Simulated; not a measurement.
Some values are withheld and marked by numbers in brackets.

```
! title: Lattice dynamics of CSO (R3m)
! method: DFT PBEsol, scalar-relativistic, plane waves, norm-conserving pseudopotentials
! program: unnamed code
! settings of one run: cutoff 1142.88 eV, 6×6×6 k-mesh, 3×3×3 q-mesh, fixed occupations
! cost: 2 runs, 8.1 min in all on 4 threads of Arm Neoverse V1, shared host (the runs of this entry)
! notes: The program’s warnings: phonon interpolation lacks quadrupole term, rigid motions above zero and vibrations at or below zero. Molecules or layers are held here by dispersion, which a functional without a dispersion term lacks, so the volume and the soft modes are poorly fixed (LDA binds such crystals far too tightly, GGAs too loosely). The program warns that the interpolation holds no quadrupole term, so branches close to Γ can be off in this crystal. Averaged over orientations, the strongest Raman line at 532 nm and 300 K is at 65 cm⁻¹, among the modes without the field; their longitudinal partners can be Raman active too. [rest of the remark cut]
! space group (within 0.01 Å): R3m
! volume per atom: 24.3 Å³
! gap on the k-mesh: 4.86 eV
! highest optical mode at the zone centre (no LO-TO term): [1]
! top of the zone-centre spectrum with the field: 2106 cm⁻¹
! lowest optical zone-centre mode: 64.8 cm⁻¹
! mean high-frequency dielectric constant: 2.26
! mean static dielectric constant: 2.45
! largest Born charge (third of the trace): 1.19 e
! lowest mode on the q mesh (acoustic modes at Γ apart): 15.4 cm⁻¹
! highest frequency on the path or at a solved wavevector: 2106 cm⁻¹
! imaginary modes on the 3×3×3 q mesh: none
CELL_PARAMETERS angstrom
3.25032 1.87658 1.99049
-3.25032 1.87658 1.99049
0.00000 -3.75315 1.99049
ATOMIC_POSITIONS crystal
C 0.79884 0.79884 0.79884
S 0.53724 0.53724 0.53724
O 0.99411 0.99411 0.99411
```

**Question.** What are the withheld values?

[1] highest optical mode at the zone centre (no LO-TO term) (CSO (R3m)): 2035 cm⁻¹. Without the field, the optical modes at Γ span 65 to 2035 cm⁻¹.

[Logs are printed without paths, hosts, clocks, repeated set-up lines and the standing remarks that a program may print on its own settings, such as how far it seeks lower states.]

[Hosts, paths, dates, database ids (printed as entryN), source tags and the programs' standing remarks are cut or masked in the printed files.]
